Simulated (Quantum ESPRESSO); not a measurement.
# MnAlGe: magnetism against volume

How does volume change the magnetic state of MnAlGe?

Calculated with Quantum ESPRESSO 7.5; PBE; plane waves with GBRV 1.5 PBE potentials, no spin-orbit coupling.

### Step 1. The starting structure

Symmetry: P4/nmm, No. 129, tetragonal system. Conventional cell: a = 3.914 Å, b = 3.914 Å, c = 5.933 Å, α = 90.00°, β = 90.00°, γ = 90.00°. Nearest to Mn lie 4 Al at 2.54 Å and 4 Ge at 2.57 Å and 4 Mn at 2.77 Å. Al has 4 Mn at 2.54 Å and 5 Ge at 2.65 to 2.77 Å nearest. Nearest to Ge lie 4 Mn at 2.57 Å and 5 Al at 2.65 to 2.77 Å. Farther neighbours are not listed.

The cell comes from the Crystallography Open Database.

### Step 2. Volume 0.92, ferro ++

All lengths scale alike; the factor is that of the volume. Atoms keep their fractional places. Seeded atoms are those given a starting moment.

Input file pw.in:

```
&CONTROL
  calculation = 'scf'
  prefix = 'pwscf'
  outdir = './tmp'
  pseudo_dir = './pseudo'
  disk_io = 'nowf'
  tprnfor = .true.
  tstress = .true.
/
&SYSTEM
  ibrav = 0
  nat = 6
  ntyp = 3
  ecutwfc = 40
  ecutrho = 280
  nbnd = 46
  occupations = 'smearing'
  smearing = 'fd'
  degauss = 0.00367493
  nspin = 2
  starting_magnetization(1) = 0.2333
  starting_magnetization(2) = 0
  starting_magnetization(3) = 0
/
&ELECTRONS
  conv_thr = 1.2d-08
  electron_maxstep = 150
  mixing_beta = 0.3
/
ATOMIC_SPECIES
Mn     54.9380 mn_pbe_v1.5.uspp.F.UPF
Al     26.9815 al_pbe_v1.uspp.F.UPF
Ge     72.6300 ge_pbe_v1.4.uspp.F.UPF
CELL_PARAMETERS bohr
   7.1936443735    0.0000000000    0.0000000000
   0.0000000000    7.1936443735    0.0000000000
   0.0000000000    0.0000000000   10.9044180042
ATOMIC_POSITIONS crystal
Mn      0.0000000000    0.0000000000    0.0000000000
Mn      0.5000000000    0.5000000000    0.0000000000
Al      0.5000000000    0.0000000000    0.7270000000
Al      0.0000000000    0.5000000000    0.2730000000
Ge      0.5000000000    0.0000000000    0.2800000000
Ge      0.0000000000    0.5000000000    0.7200000000
K_POINTS automatic
8 8 8 0 0 0
```

Command:

```sh
OMP_NUM_THREADS=1 mpirun -n 2 pw.x -nk 2 -in pw.in > pw.out
```

Log:

```text
Program PWSCF v.7.5 starts

     Message from routine setup:
     using ibrav=0 with symmetry is DISCOURAGED, use correct ibrav instead

     K-points division:     npool     =       2
     Subspace diagonalization in iterative solution of the eigenvalue problem:

     bravais-lattice index     =            0
     lattice parameter (alat)  =       7.1936  a.u.
     unit-cell volume          =     564.2875 (a.u.)^3
     number of atoms/cell      =            6
     number of atomic types    =            3
     number of electrons       =        64.00
     number of Kohn-Sham states=           46
     kinetic-energy cutoff     =      40.0000  Ry
     charge density cutoff     =     280.0000  Ry
     scf convergence threshold =      1.2E-08
     mixing beta               =       0.3000
     number of iterations used =            8  plain     mixing
     Exchange-correlation=  SLA  PW   PBX  PBC
                           (   1   4   3   4   0   0   0)

     celldm(1)=   7.193644  celldm(2)=   0.000000  celldm(3)=   0.000000
     celldm(4)=   0.000000  celldm(5)=   0.000000  celldm(6)=   0.000000

     crystal axes: (cart. coord. in units of alat)
               a(1) = (   1.000000   0.000000   0.000000 )
               a(2) = (   0.000000   1.000000   0.000000 )
               a(3) = (   0.000000   0.000000   1.515841 )

     reciprocal axes: (cart. coord. in units 2 pi/alat)
               b(1) = (  1.000000  0.000000  0.000000 )
               b(2) = (  0.000000  1.000000  0.000000 )
               b(3) = (  0.000000  0.000000  0.659700 )

     PseudoPot. # 1 for Mn read from file:
     mn_pbe_v1.5.uspp.F.UPF
     Pseudo is Ultrasoft + core correction, Zval = 15.0

     PseudoPot. # 2 for Al read from file:
     al_pbe_v1.uspp.F.UPF
     Pseudo is Ultrasoft + core correction, Zval =  3.0

     PseudoPot. # 3 for Ge read from file:
     ge_pbe_v1.4.uspp.F.UPF
     Pseudo is Ultrasoft + core correction, Zval = 14.0

     atomic species   valence    mass     pseudopotential
     Mn               15.00    54.93800     Mn( 1.00)
     Al                3.00    26.98150     Al( 1.00)
     Ge               14.00    72.63000     Ge( 1.00)

     Starting magnetic structure
     atomic species   magnetization
     Mn              0.233
     Al              0.000
     Ge              0.000

     16 Sym. Ops., with inversion, found ( 8 have fractional translation)

   Cartesian axes

     site n.     atom                  positions (alat units)
         1        Mn     tau(   1) = (   0.0000000   0.0000000   0.0000000  )
         2        Mn     tau(   2) = (   0.5000000   0.5000000   0.0000000  )
         3        Al     tau(   3) = (   0.5000000   0.0000000   1.1020161  )
         4        Al     tau(   4) = (   0.0000000   0.5000000   0.4138245  )
         5        Ge     tau(   5) = (   0.5000000   0.0000000   0.4244354  )
         6        Ge     tau(   6) = (   0.0000000   0.5000000   1.0914052  )

     number of k points=    75  Fermi-Dirac smearing, width (Ry)=  0.0037
                       cart. coord. in units 2pi/alat
        k(    1) = (   0.0000000   0.0000000   0.0000000), wk =   0.0019531
        k(    2) = (   0.0000000   0.0000000   0.0824625), wk =   0.0039062
        k(    3) = (   0.0000000   0.0000000   0.1649250), wk =   0.0039062
        k(    4) = (   0.0000000   0.0000000   0.2473875), wk =   0.0039062
        k(    5) = (   0.0000000   0.0000000  -0.3298500), wk =   0.0019531
        [... 70 further k-points ...]

     Dense  grid:    44571 G-vectors     FFT dimensions: (  40,  40,  60)

     Smooth grid:    19339 G-vectors     FFT dimensions: (  30,  30,  45)

     Check: negative core charge=   -0.000023
     Generating pointlists ...
     new r_m :   0.2677 (alat units)  1.9259 (a.u.) for type    1
     new r_m :   0.2677 (alat units)  1.9259 (a.u.) for type    2
     new r_m :   0.2705 (alat units)  1.9462 (a.u.) for type    3

     Initial potential from superposition of free atoms

     starting charge      62.9932, renormalised to      64.0000
     Starting wfcs are   52 randomized atomic wfcs

     Self-consistent Calculation

     iteration #  1     ecut=    40.00 Ry     beta= 0.30
     Davidson diagonalization with overlap
     ethr =  1.00E-02,  avg # of iterations =  4.1

     total energy              =    -863.07673605 Ry
     estimated scf accuracy    <       1.03995175 Ry

     total magnetization       =     4.02 Bohr mag/cell
     absolute magnetization    =     4.70 Bohr mag/cell

     iteration #  2     ecut=    40.00 Ry     beta= 0.30
     Davidson diagonalization with overlap
     ethr =  1.62E-03,  avg # of iterations =  1.9

     total energy              =    -863.13584831 Ry
     estimated scf accuracy    <       0.19032318 Ry

     total magnetization       =     4.26 Bohr mag/cell
     absolute magnetization    =     4.90 Bohr mag/cell

     [... further iterations left out ...]

     iteration # 13     ecut=    40.00 Ry     beta= 0.30
     Davidson diagonalization with overlap
     ethr =  1.43E-10,  avg # of iterations =  2.6

     total energy              =    -863.19581917 Ry
     estimated scf accuracy    <       0.00000004 Ry

     total magnetization       =     3.36 Bohr mag/cell
     absolute magnetization    =     3.73 Bohr mag/cell

     iteration # 14     ecut=    40.00 Ry     beta= 0.30
     Davidson diagonalization with overlap
     ethr =  6.32E-11,  avg # of iterations =  2.4

     Magnetic moment per site  (integrated on atomic sphere of radius R)
     atom   1 (R=0.268)  charge= 13.4398  magn=  1.6616
     atom   2 (R=0.268)  charge= 13.4398  magn=  1.6616
     atom   3 (R=0.268)  charge=  1.2119  magn= -0.0139
     atom   4 (R=0.268)  charge=  1.2119  magn= -0.0139
     atom   5 (R=0.271)  charge= 12.0109  magn= -0.0377
     atom   6 (R=0.271)  charge= 12.0109  magn= -0.0377

     End of self-consistent calculation

     Number of k-points >= 100: set verbosity='high' to print the bands.

     the Fermi energy is    13.4560 ev

!    total energy              =    -863.19581935 Ry
     estimated scf accuracy    <          2.9E-09 Ry
     smearing contrib. (-TS)   =      -0.00172432 Ry
     internal energy E=F+TS    =    -863.19409503 Ry

     The total energy is F=E-TS. E is the sum of the following terms:
     one-electron contribution =    -561.40330211 Ry
     hartree contribution      =     328.09426035 Ry
     xc contribution           =    -178.92463086 Ry
     ewald contribution        =    -450.96042240 Ry

     total magnetization       =     3.36 Bohr mag/cell
     absolute magnetization    =     3.73 Bohr mag/cell

     convergence has been achieved in  14 iterations

     Forces acting on atoms (cartesian axes, Ry/au):

     atom    1 type  1   force =     0.00000000    0.00000000    0.00000000
     atom    2 type  1   force =     0.00000000    0.00000000    0.00000000
     atom    3 type  2   force =     0.00000000    0.00000000   -0.05217824
     atom    4 type  2   force =     0.00000000    0.00000000    0.05217824
     atom    5 type  3   force =     0.00000000    0.00000000    0.02188848
     atom    6 type  3   force =     0.00000000    0.00000000   -0.02188848

     Total force =     0.080021     Total SCF correction =     0.000055

     Computing stress (Cartesian axis) and pressure

          total   stress  (Ry/bohr**3)                   (kbar)     P=      109.62
   0.00080770   0.00000000   0.00000000          118.82        0.00        0.00
   0.00000000   0.00080770   0.00000000            0.00      118.82        0.00
   0.00000000   0.00000000   0.00062006            0.00        0.00       91.21

=------------------------------------------------------------------------------=
   JOB DONE.
=------------------------------------------------------------------------------=
```

It took 2.8 min on 2 MPI ranks of Intel Xeon Platinum 8488C (Sapphire Rapids), shared host; peak memory 0.59 GiB.

Spin moment in the atom's sphere by atom:

```csv
atom,spin moment in the atom's sphere (μB)
Mn1,1.66
Mn2,1.66
Al3,-0.01
Al4,-0.01
Ge5,-0.04
Ge6,-0.04
```

Read from the output:

```yaml
smearing_term_ts: 0.02346 eV
pressure: 10.96 GPa
magnetization: 3.359 μB
absolute_magnetization: 3.73 μB
final_state: ferromagnetic
```

### Step 3. Volume 0.92, antiferro +-

pw.in: that of step 2 with these lines changed.

```diff
@@ -12,6 +12,6 @@
   nat = 6
-  ntyp = 3
+  ntyp = 4
   ecutwfc = 40
   ecutrho = 280
-  nbnd = 46
+  nbnd = 43
   occupations = 'smearing'
@@ -21,4 +21,5 @@
   starting_magnetization(1) = 0.2333
-  starting_magnetization(2) = 0
+  starting_magnetization(2) = -0.2333
   starting_magnetization(3) = 0
+  starting_magnetization(4) = 0
 /
@@ -30,3 +31,4 @@
 ATOMIC_SPECIES
-Mn     54.9380 mn_pbe_v1.5.uspp.F.UPF
+Mn1    54.9380 mn_pbe_v1.5.uspp.F.UPF
+Mn2    54.9380 mn_pbe_v1.5.uspp.F.UPF
 Al     26.9815 al_pbe_v1.uspp.F.UPF
@@ -38,4 +40,4 @@
 ATOMIC_POSITIONS crystal
-Mn      0.0000000000    0.0000000000    0.0000000000
-Mn      0.5000000000    0.5000000000    0.0000000000
+Mn1     0.0000000000    0.0000000000    0.0000000000
+Mn2     0.5000000000    0.5000000000    0.0000000000
 Al      0.5000000000    0.0000000000    0.7270000000
```

Log:

```text
     [... lines left out ...]
Program PWSCF v.7.5 starts
     [... lines left out ...]
     number of atoms/cell      =            6
     [... lines left out ...]
     number of electrons       =        64.00
     number of Kohn-Sham states=           43
     kinetic-energy cutoff     =      40.0000  Ry
     charge density cutoff     =     280.0000  Ry
     scf convergence threshold =      1.2E-08
     [... lines left out ...]
      8 Sym. Ops. (no inversion) found
     [... lines left out ...]
     number of k points=    75  Fermi-Dirac smearing, width (Ry)=  0.0037
     [... lines left out ...]
     iteration # 16     ecut=    40.00 Ry     beta= 0.30
     [... lines left out ...]
     Magnetic moment per site  (integrated on atomic sphere of radius R)
     atom   1 (R=0.268)  charge= 13.4473  magn=  1.7424
     atom   2 (R=0.268)  charge= 13.4472  magn= -1.7423
     atom   3 (R=0.268)  charge=  1.2141  magn= -0.0000
     atom   4 (R=0.268)  charge=  1.2141  magn= -0.0000
     atom   5 (R=0.271)  charge= 12.0128  magn= -0.0000
     atom   6 (R=0.271)  charge= 12.0128  magn= -0.0000
     [... lines left out ...]
     the Fermi energy is    13.4649 ev
!    total energy              =    -863.16725744 Ry
     estimated scf accuracy    <          5.8E-09 Ry
     smearing contrib. (-TS)   =      -0.00298943 Ry
     [... lines left out ...]
     total magnetization       =     0.00 Bohr mag/cell
     absolute magnetization    =     4.03 Bohr mag/cell
     convergence has been achieved in  16 iterations
     [... lines left out ...]
     Total force =     0.077443     Total SCF correction =     0.000044
     [... lines left out ...]
          total   stress  (Ry/bohr**3)                   (kbar)     P=      121.83
     [... lines left out ...]
```

Wall time 2.8 min (2 MPI ranks); peak memory 0.53 GiB; 5.5 min of CPU time.

Spin moment in the atom's sphere by atom:

```csv
atom,spin moment in the atom's sphere (μB)
Mn1,1.74
Mn2,-1.74
Al3,0.00
Al4,0.00
Ge5,0.00
Ge6,0.00
```

This step gave:

```yaml
smearing_term_ts: 0.04067 eV
pressure: 12.18 GPa
magnetization: 0 μB
absolute_magnetization: 4.028 μB
final_state: antiferromagnetic
```

### Step 4. Volume 0.92, no spin polarisation

pw.in: that of step 3 with these lines changed.

```diff
@@ -12,3 +12,3 @@
   nat = 6
-  ntyp = 4
+  ntyp = 3
   ecutwfc = 40
@@ -19,7 +19,2 @@
   degauss = 0.00367493
-  nspin = 2
-  starting_magnetization(1) = 0.2333
-  starting_magnetization(2) = -0.2333
-  starting_magnetization(3) = 0
-  starting_magnetization(4) = 0
 /
@@ -31,4 +26,3 @@
 ATOMIC_SPECIES
-Mn1    54.9380 mn_pbe_v1.5.uspp.F.UPF
-Mn2    54.9380 mn_pbe_v1.5.uspp.F.UPF
+Mn     54.9380 mn_pbe_v1.5.uspp.F.UPF
 Al     26.9815 al_pbe_v1.uspp.F.UPF
@@ -40,4 +34,4 @@
 ATOMIC_POSITIONS crystal
-Mn1     0.0000000000    0.0000000000    0.0000000000
-Mn2     0.5000000000    0.5000000000    0.0000000000
+Mn      0.0000000000    0.0000000000    0.0000000000
+Mn      0.5000000000    0.5000000000    0.0000000000
 Al      0.5000000000    0.0000000000    0.7270000000
```

Log:

```text
     [... lines left out ...]
Program PWSCF v.7.5 starts
     [... lines left out ...]
     number of atoms/cell      =            6
     [... lines left out ...]
     number of electrons       =        64.00
     number of Kohn-Sham states=           43
     kinetic-energy cutoff     =      40.0000  Ry
     charge density cutoff     =     280.0000  Ry
     scf convergence threshold =      1.2E-08
     [... lines left out ...]
     16 Sym. Ops., with inversion, found ( 8 have fractional translation)
     [... lines left out ...]
     number of k points=    75  Fermi-Dirac smearing, width (Ry)=  0.0037
     [... lines left out ...]
     iteration # 12     ecut=    40.00 Ry     beta= 0.30
     [... lines left out ...]
     the Fermi energy is    13.2786 ev
!    total energy              =    -863.16135660 Ry
     estimated scf accuracy    <       0.00000001 Ry
     smearing contrib. (-TS)   =      -0.00459963 Ry
     [... lines left out ...]
     convergence has been achieved in  12 iterations
     [... lines left out ...]
     Total force =     0.039411     Total SCF correction =     0.000037
     [... lines left out ...]
          total   stress  (Ry/bohr**3)                   (kbar)     P=       79.45
     [... lines left out ...]
```

Elapsed: 66 s, on 2 MPI ranks; peak memory 0.39 GiB; 2.2 min of CPU time.

Numbers from this step:

| Property | Result |
| --- | --- |
| smearing term TS | 0.06258 eV |
| pressure | 7.945 GPa |
| final state | non-magnetic (no spin polarisation) |

### Step 5. Volume 1.08, ferro ++

pw.in: that of step 4 with these lines changed.

```diff
@@ -15,3 +15,3 @@
   ecutrho = 280
-  nbnd = 43
+  nbnd = 46
   occupations = 'smearing'
@@ -19,2 +19,6 @@
   degauss = 0.00367493
+  nspin = 2
+  starting_magnetization(1) = 0.2333
+  starting_magnetization(2) = 0
+  starting_magnetization(3) = 0
 /
@@ -30,5 +34,5 @@
 CELL_PARAMETERS bohr
-   7.1936443735    0.0000000000    0.0000000000
-   0.0000000000    7.1936443735    0.0000000000
-   0.0000000000    0.0000000000   10.9044180042
+   7.5885873965    0.0000000000    0.0000000000
+   0.0000000000    7.5885873965    0.0000000000
+   0.0000000000    0.0000000000   11.5030886621
 ATOMIC_POSITIONS crystal
```

Log:

```text
     [... lines left out ...]
Program PWSCF v.7.5 starts
     [... lines left out ...]
     number of atoms/cell      =            6
     [... lines left out ...]
     number of electrons       =        64.00
     number of Kohn-Sham states=           46
     kinetic-energy cutoff     =      40.0000  Ry
     charge density cutoff     =     280.0000  Ry
     scf convergence threshold =      1.2E-08
     [... lines left out ...]
     16 Sym. Ops., with inversion, found ( 8 have fractional translation)
     [... lines left out ...]
     number of k points=    75  Fermi-Dirac smearing, width (Ry)=  0.0037
     [... lines left out ...]
     iteration # 14     ecut=    40.00 Ry     beta= 0.30
     [... lines left out ...]
     Magnetic moment per site  (integrated on atomic sphere of radius R)
     atom   1 (R=0.268)  charge= 13.5504  magn=  2.2378
     atom   2 (R=0.268)  charge= 13.5504  magn=  2.2378
     atom   3 (R=0.268)  charge=  1.2794  magn= -0.0459
     atom   4 (R=0.268)  charge=  1.2794  magn= -0.0459
     atom   5 (R=0.271)  charge= 12.1897  magn= -0.0686
     atom   6 (R=0.271)  charge= 12.1897  magn= -0.0686
     [... lines left out ...]
     the Fermi energy is    11.1353 ev
!    total energy              =    -863.19560364 Ry
     estimated scf accuracy    <          5.2E-09 Ry
     smearing contrib. (-TS)   =      -0.00208822 Ry
     [... lines left out ...]
     total magnetization       =     4.28 Bohr mag/cell
     absolute magnetization    =     5.05 Bohr mag/cell
     convergence has been achieved in  14 iterations
     [... lines left out ...]
     Total force =     0.045828     Total SCF correction =     0.000054
     [... lines left out ...]
          total   stress  (Ry/bohr**3)                   (kbar)     P=      -71.70
     [... lines left out ...]
```

The job ended after 3.1 min (2 MPI ranks; peak memory 0.66 GiB; 6.2 min of CPU time).

Numbers from this step:

```yaml
smearing_term_ts: 0.02841 eV
pressure: -7.170 GPa
magnetization: 4.281 μB
absolute_magnetization: 5.048 μB
final_state: ferromagnetic
largest_moment: 2.238 μB
```

### Step 6. The series

The runs not shown differ from these in the moved quantity alone.

States, by row:

```csv
volume,ferro ++,antiferro +-,no spin polarisation
0.92,ferromagnetic,antiferromagnetic,non-magnetic
0.96,ferromagnetic,antiferromagnetic,non-magnetic
1,ferromagnetic,antiferromagnetic,non-magnetic
1.04,ferromagnetic,antiferromagnetic,non-magnetic
1.08,ferromagnetic,antiferromagnetic,non-magnetic
```

Table of largest site moment by volume:

```csv
volume (factor),ferro ++ (μB),antiferro +- (μB)
0.9200,1.66,1.74
0.9600,1.71,1.96
1.0000,1.78,2.16
1.0400,1.93,2.36
1.0800,2.24,2.55
```

Energy less that of the parallel start against volume; values in meV a seeded atom:

```csv
volume (factor),antiferro +-,no spin polarisation
0.9200,194,234
0.9600,176,269
1.0000,150,302
1.0400,118,337
1.0800,87.1,381
```

The energy over the lowest by volume; values in meV an atom:

```csv
volume (factor),ferro ++,antiferro +-,no spin polarisation
0.9200,34.2,98.9,112
0.9600,5.68,64.3,95.3
1.0000,0,49.8,101
1.0400,11.7,50.9,124
1.0800,34.6,63.7,162
```

### Step 7. What came out

| Property | Result |
| --- | --- |
| moment, parallel start | 1.66 to 2.24 μB |
| states met from these starts | antiferromagnetic and ferromagnetic |

In words: The moment of the parallel start goes from 1.66 μB at 0.92 to 2.24 μB at 1.08. The net moment of the cell goes from 3.36 to 4.28 μB. The radius of the spheres follows the nearest distance, so part of the change of the site moments is the spheres'. The largest moment of the start antiferro +- lies between 1.74 and 2.55 μB. The start antiferro +- lies over the parallel one at every finished point, by 87.1 to 194 meV a seeded atom.

[Logs and program files are shortened in this print: banners, set-up blocks, solver, clock and traceback lines can be left out without a mark of their own.]

[Logs are printed without paths, hosts, clocks, repeated set-up lines and the standing remarks that a program may print on its own settings, such as how far it seeks lower states.]

[Hosts, paths, dates, database ids (printed as entryN), source tags and the programs' standing remarks are cut or masked in the printed files.]

[Where a cell is said to come from a database of computed structures, the database is the Materials Project.]
